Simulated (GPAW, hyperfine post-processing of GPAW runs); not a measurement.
# Reading the 43Ca spectrum of CaMn2O4

Calculated values: DFT, revPBE+U, plane-wave PAW, GPAW setups, collinear spin, scalar-relativistic (GPAW), contact and point-dipole shifts scaled to 340 K with Θ = 0 K (a pure Curie law); spin-only moments, above the ordering temperature.

```cif
data_structure
_symmetry_space_group_name_H-M 'P 1'
_symmetry_Int_Tables_number 1
_cell_length_a 3.2852
_cell_length_b 4.9930
_cell_length_c 5.8615
_cell_angle_alpha 67.957
_cell_angle_beta 80.497
_cell_angle_gamma 82.217
_cell_volume 87.61
loop_
_atom_site_label
_atom_site_type_symbol
_atom_site_fract_x
_atom_site_fract_y
_atom_site_fract_z
_atom_site_occupancy
Mn1 Mn 0.69943 0.71858 0.04103 1
Mn2 Mn 0.30057 0.28142 0.95897 1
Ca3 Ca 0.00000 0.00000 0.50000 1
O4 O 0.59908 0.97809 0.21911 1
O5 O 0.40092 0.02191 0.78089 1
O6 O 0.15064 0.46934 0.20626 1
O7 O 0.84936 0.53067 0.79374 1
```

43Ca MAS at 9.4 T (27.0 MHz), 30 kHz, 340 K; contact and dipolar shift alone, no orbital or quadrupolar part; lines under 1.5 % of the strongest are left out. NMR lines, with heights relative to the strongest:

```csv
position (ppm),intensity
4934.6,5.0
6047.0,52
7159.4,100
8271.9,27
9384.3,15
10496.7,2.1
```

Q: Find the isotropic shifts among the lines and assign them to the Ca sites.

Sidebands are spaced by 1112 ppm (the spinning rate over the resonance of 27.0 MHz). An isotropic line need not be the tallest: it is the area-weighted centre of its own family of sidebands, and the one that stays put when the rate is changed. Isotropic shifts: 7159 ppm for atom 3 (12 Mn through links of 86° (4), 118 to 127° (6) and 133 to 138° (4)), reduced anisotropy 2423 ppm.

Measured cost: 86 s on 4 MPI ranks of Arm Neoverse V1, shared host (GPAW, SCF, revPBE+U, spin-polarised, CaMn2O4, 7 atoms, k-mesh 6×4×4, cutoff 500 eV).

[Logs are printed without paths, hosts, clocks, repeated set-up lines and the standing remarks that a program may print on its own settings, such as how far it seeks lower states.]

[Hosts, paths, dates, database ids (printed as entryN), source tags and the programs' standing remarks are cut or masked in the printed files.]
